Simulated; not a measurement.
# N_C in C (Fd-3m), charge 0, part 3 of 3

Wanted: the geometry of N_C at charge 0 in C (Fd-3m), and the states that it brings. We take a cell of 216 host atoms with 1 C taken out and 1 N put in.

Plane-wave PAW DFT, PBEsol and HSE06; relaxation and single points of a defect supercell.

So far. Step 3 (Single point): Under PBEsol at the first k-point of a 2×2×2 shifted mesh, the highest filled state is spin up, spread over 5 of 216 atoms, and the lowest empty one, 0.93 eV above it, is spin down, spread over 7 of 216 atoms.

## Step 5: Single point

Level of this step: plane-wave PAW DFT, HSE06; single point of a supercell.

This run also reports how far each state near the gap is spread, and the spin density at the nuclei.

File q0_M1.hyb/input.yaml:

```yaml
crystal:
  checkpoint: "../q0_M1.hrelax.run"
  host: checkpoint
basis:
  ecutwfc: 420
  xc_grid: 2
hamiltonian:
  xc: hse06
kpoints:
  mp_grid: { grid: [1, 1, 1] }
magnetization:
  spin_polarized: true
  initial_magnetization: 1
  spin_locking: { lock_magnetization: hard }
scf:
  occupations: { method: fixed }
  max_iter: 100
output:
  forces: true
  charged_corrections:
    epsilon: 5.87
    static_epsilon: 5.87
    defect_position: [0.416667, 0.416667, 0.416667]
  eigenvalues: true
  eigenstates: { localisation: true }
  populations: true
  efg: {}
  write_density: true
  write_potential: true
  volumetric_format: npy
checkpoint:
  read: "../q0_M1.hrelax.run"
  write: "../q0_M1.hyb.run"
  compress: false
  write_wavefunctions: false
  write_every: 100000
```

On the command line:

```console
$ dft run input.yaml --threads 10 --pin off --max-ram 65945MiB --backend cuda --events-out ev --progress --plain --runs-dir out
```

Numbers of over 12 decimals in the logs are rounded to 6 here.

Log:

```text
[...]
Warning: the atoms were moved onto the symmetric positions of the space group found under crystal.symmetry.tolerance 1.0e-5 (fractional; [...]
Warning: at least one further symmetry operation maps every atom of the structure, as the run holds it, onto an atom to within 2.61e-5 (fractional), and is not used: no operation is sought that the atoms, as the run holds them, miss by more than 2.00e-5, [...]
[...]
GPU FFT provider: cuFFT
GPU libraries: cuBLAS 13.8.2, cuFFT 12.4.0, cuSOLVER 12.3.4
Crystal: 216 atoms, lattice volume = 1203.251 Å³
Basis set: ecut = 420 eV, 23583 PW (Γ), exchange–correlation on 144×144×144 points (8 copies of the dense FFT grid, shifted against one another)
Bands: 649, of which v1, the nominal top of the filled ones, is band 433 counted from 1 (432 counted from 0)
Symmetry: 2 space group operations
[...]
k-points: 1
[...]
atom 110  C  V_zz =    +0.341908   η = 0.5245   by run symmetry: allowed
[...]
atom 112  C  V_zz =    +0.341908   η = 0.5245   by run symmetry: allowed
[...]
--- Band table (eV) ---
[...]
--- Löwdin populations: 216 sites ---
  site symbol       q [e]    m [muB]
     0      C      3.9857     0.0000
     1      C      3.9855     0.0001
  [... 13 atoms left out ...]
    15      C      3.9874     0.0014
  [... 22 atoms left out ...]
    38      C      3.9874     0.0014
  [... 38 atoms left out ...]
    77      C      3.9874     0.0014
  [... 26 atoms left out ...]
   104      C      3.8890    -0.0063
   105      C      3.8890    -0.0063
   106      C      4.0548     0.6665
   107      C      3.8890    -0.0063
   108      N      5.1324     0.1872
   109      C      3.9874     0.0014
  [... 1 atom left out ...]
   111      C      3.9874     0.0014
  [... 104 atoms left out ...]
  spilling = 0.003619 (of n_electrons = 865.000000)
[key lines of the parts left out:]
Magnetization: 1.0000 μB (433.0000 up, 432.0000 down)
Free energy (F): -54318.267526 eV
Fermi energy:    15.291185 (↑ 15.291185, ↓ 13.073815) eV
```

Run time: 32 s. Hardware: 1 × NVIDIA H100 80GB HBM3 with 10 threads of AMD EPYC 7R13 (Zen 3), shared host; peak memory 3.1 GiB; 2.5 min of CPU time.

Under HSE06 at the zone centre alone, the highest filled state is spin up, spread over 5 of 216 atoms, and the lowest empty one, 2.40 eV above it, is spin down, spread over 11 of 216 atoms.

The largest moments in the atoms' spheres: C107 0.31, N109 0.14, C92 0.02, C154 0.02, C185 0.02, C88 -0.01 μB.

Isotropic hyperfine couplings from the contact spin densities (Fermi contact term with core polarisation, no dipolar part), the largest:

| atom | isotope | distance from the centre (Å) | contact spin density (e/Å³) | A (MHz) |
| --- | --- | --- | --- | --- |
| C107 | 13C | 1.79 | 1.20 | 199.9 |
| N109 | 14N | 0.23 | 1.77 | 84.7 |
| C92 | 13C | 3.90 | 0.218 | 36.3 |
| C154 | 13C | 3.90 | 0.218 | 36.3 |
| C185 | 13C | 3.90 | 0.218 | 36.3 |

Spin density in the ac plane at fractional y = 0.417, through the centre, with atoms of C and N within 0.45 Å of it.

Ten even steps from '0' (-0.02 e/Å³) to '9' (0.35 e/Å³), each cell a mean:
```
000000000000000000000000000000
000000000000000000000000000000
000000000000000000000000000000
000000000000000000000000000000
000000000000000000000000000000
000000000000000000000000000000
000000000000000000000000000000
000000000000000000000000000000
000000000000000000010000000000
000000000000000000000000000000
000000000000001100000000000000
000000000000001110000000000000
000000000001210110000000000000
000000000002971000000000000000
000000000012451000000000000000
000000000011000000000000000000
000000000000000000000000000000
000000000000000000000000000000
000000000000000000000000000000
000000000000000000000000000000
000000000000000000000000000000
000000000000000000000000000000
000000000000000000000000000000
000000000000000000000000000000
```
Columns run along a (10.6 Å), rows up along c (10.6 Å). Atoms in or near the plane, at fractional coordinates: C at (0.08, 0.08), C at (0.25, 0.25), C at (0.08, 0.42), C at (0.25, 0.58), C at (0.08, 0.75), C at (0.25, 0.92), C at (0.42, 0.08), C at (0.58, 0.25), N at (0.40, 0.40), C at (0.59, 0.59), C at (0.42, 0.75), C at (0.58, 0.92), C at (0.75, 0.08), C at (0.92, 0.25) and more.

## Step 6: Single point

The energy is taken again at one point at (¼, ¼, ¼), on the same structure.

The sampling is now one point at (¼, ¼, ¼).

File q0_M1.hybq/input.yaml:

```yaml
crystal:
  checkpoint: "../q0_M1.hrelax.run"
  host: checkpoint
basis:
  ecutwfc: 420
  xc_grid: 2
hamiltonian:
  xc: hse06
kpoints:
  mp_grid: { grid: [1, 1, 1], shift: [0.25, 0.25, 0.25] }
magnetization:
  spin_polarized: true
  initial_magnetization: 1
  spin_locking: { lock_magnetization: hard }
scf:
  occupations: { method: fixed }
  max_iter: 100
output:
  forces: true
  charged_corrections:
    epsilon: 5.87
    static_epsilon: 5.87
    defect_position: [0.416667, 0.416667, 0.416667]
  eigenvalues: true
checkpoint:
  read: "../q0_M1.hrelax.run"
  write: "../q0_M1.hybq.run"
  compress: false
  write_wavefunctions: false
  write_every: 100000
```

Log:

```text
[...]
Warning: kpoints.mp_grid.shift: disabling space-group detection — at a shift other than 0 and half a step a hybrid functional's run that is held to the crystal's symmetry can end above its lowest state, and by default nothing tells of it, so the full k-mesh [...]
[...]
GPU FFT provider: cuFFT
GPU libraries: cuBLAS 13.8.2, cuFFT 12.4.0, cuSOLVER 12.3.4
Crystal: 216 atoms, lattice volume = 1203.251 Å³
Basis set: ecut = 420 eV, 23583 PW (Γ), exchange–correlation on 144×144×144 points (8 copies of the dense FFT grid, shifted against one another)
Bands: 649, of which v1, the nominal top of the filled ones, is band 433 counted from 1 (432 counted from 0)
Symmetry: 1 space group operations
k-points: 1
[...]
GPU buffer pool allocated for 373248 grid points (all kernels)
[...]
Frozen-core exchange: fock
[...]
Internal energy: -54319.812027 eV  (E = F + TS)
E sigma→0 (E₀):  -54319.812027 eV
Fermi energy:    15.358398 (↑ 15.358398, ↓ 12.734107) eV
[...]
--- Forces (eV/Å), atoms counted from 1 ---
  atom   1  C     -0.00740052    -0.00671377    -0.00739023
  atom   2  C     -0.00889877    -0.00704041    -0.00717778
  [... 13 atoms left out ...]
  atom  16  C      0.00519561     0.00340492    -0.00189376
  [... 22 atoms left out ...]
  atom  39  C      0.00729148     0.01593985     0.00896640
  [... 38 atoms left out ...]
  atom  78  C     -0.00191467     0.00349103     0.00533011
  [... 26 atoms left out ...]
  atom 105  C      0.01247918    -0.01442783     0.01230224
  atom 106  C      0.00980378    -0.01648418    -0.01024301
  atom 107  C      0.00185790    -0.05802842     0.00172936
  atom 108  C     -0.00996425    -0.01664028     0.00975706
  atom 109  N     -0.03671635     0.07384597    -0.03624178
  atom 110  C     -0.00394306     0.00818503     0.01068784
  [... 1 atom left out ...]
  atom 112  C      0.01060760     0.00810685    -0.00416082
  [... 104 atoms left out ...]
  max |Σ_I F_I| component: 7.51e-5 eV/Å
--- Band table (eV) ---
[...]
[key lines of the parts left out:]
Magnetization: 1.0000 μB (433.0000 up, 432.0000 down)
Free energy (F): -54319.812027 eV
```

Run time: 45 s. Hardware: 1 × NVIDIA H100 80GB HBM3 with 10 threads; peak memory 5.6 GiB.

Under HSE06 at one point at (¼, ¼, ¼) the largest force component on this structure is 0.07 eV/Å. Filled and empty levels lie 2.57 eV apart.

The largest moments in the atoms' spheres: C107 0.31, N109 0.14, C154 0.02, C92 0.02, C185 0.01, C88 -0.01 μB.

From the caveats of place-levels on the HSE06 run of this state at one point at (¼, ¼, ¼), each cut to its opening words:

- charge 0 (1 μB): flagged: stability check not made

## Step 7: Results

```json
{
 "charge": "0",
 "total moment": "1.00 μB, locked in the input",
 "energy gained in the first finished relaxation of this state as set up": "12.45 eV, from the randomly displaced start",
 "largest displacement from the ideal sites (HSE06)": "0.26 Å, counted against the far atoms",
 "neighbours of N109 (HSE06)": "C 1.46, C 1.46, C 1.46, C 2.02, C 2.36, C 2.36, C 2.36 Å",
 "move of N109 off its site": "0.23 Å",
 "highest filled state at the first k-point (PBEsol, 2×2×2 shifted mesh)": "spin up, spread over 5 of 216 atoms",
 "lowest empty state at the first k-point (PBEsol, 2×2×2 shifted mesh)": "0.93 eV above it, spin down, spread over 7 of 216 atoms",
 "largest moment in an atom's sphere (PBEsol, 2×2×2 shifted mesh)": "0.27 μB on C107, 1.8 Å from the centre",
 "largest contact hyperfine coupling (PBEsol, 2×2×2 shifted mesh)": "155 MHz (13C, C107)",
 "highest filled state at the first k-point (HSE06, zone centre alone)": "spin up, spread over 5 of 216 atoms",
 "lowest empty state at the first k-point (HSE06, zone centre alone)": "2.40 eV above it, spin down, spread over 11 of 216 atoms",
 "largest moment in an atom's sphere (HSE06, zone centre alone)": "0.31 μB on C107, 1.8 Å from the centre",
 "largest contact hyperfine coupling (HSE06, zone centre alone)": "200 MHz (13C, C107)",
 "largest moment in an atom's sphere (HSE06, one point at (¼, ¼, ¼))": "0.31 μB on C107, 1.8 Å from the centre"
}
```

At charge 0 the cell relaxes by 12.45 eV from its start (a figure that depends in part on that start) in its first finished relaxation; after the last one (HSE06) atoms stand up to 0.26 Å from the ideal sites; at the first k-point (PBEsol, 2×2×2 shifted mesh) the highest filled state is spread over 5 of 216 atoms and the lowest empty one lies 0.93 eV above it. place-levels (HSE06) holds charge 0 at 1 μB, and puts (+1/0) at 3.50 eV and (0/−1) at 4.61 eV above the valence top, with a gap of 5.32 eV. The energy fell by 12.452 eV from the randomly displaced start; against the sites as typed, C107 ends farthest off, by 0.24 Å, once the mean shift is taken out. Under HSE06, from the first step to the last the energy fell by 0.004 eV, and the largest move was 0.013 Å (C107). Limits (HSE06 results): no wide search over starts, one cell size, no temperature.

[Logs are printed without paths, hosts, clocks, repeated set-up lines and the standing remarks that a program may print on its own settings, such as how far it seeks lower states.]

[Hosts, paths, dates, database ids (printed as entryN), source tags and the programs' standing remarks are cut or masked in the printed files.]

[A defect's name tells the site on which it was built; relaxed atoms can leave that site.]

[For some hosts the program warned that the k-mesh of the response run may be too coarse for force constants and the static dielectric constant; such warnings are not shown here.]
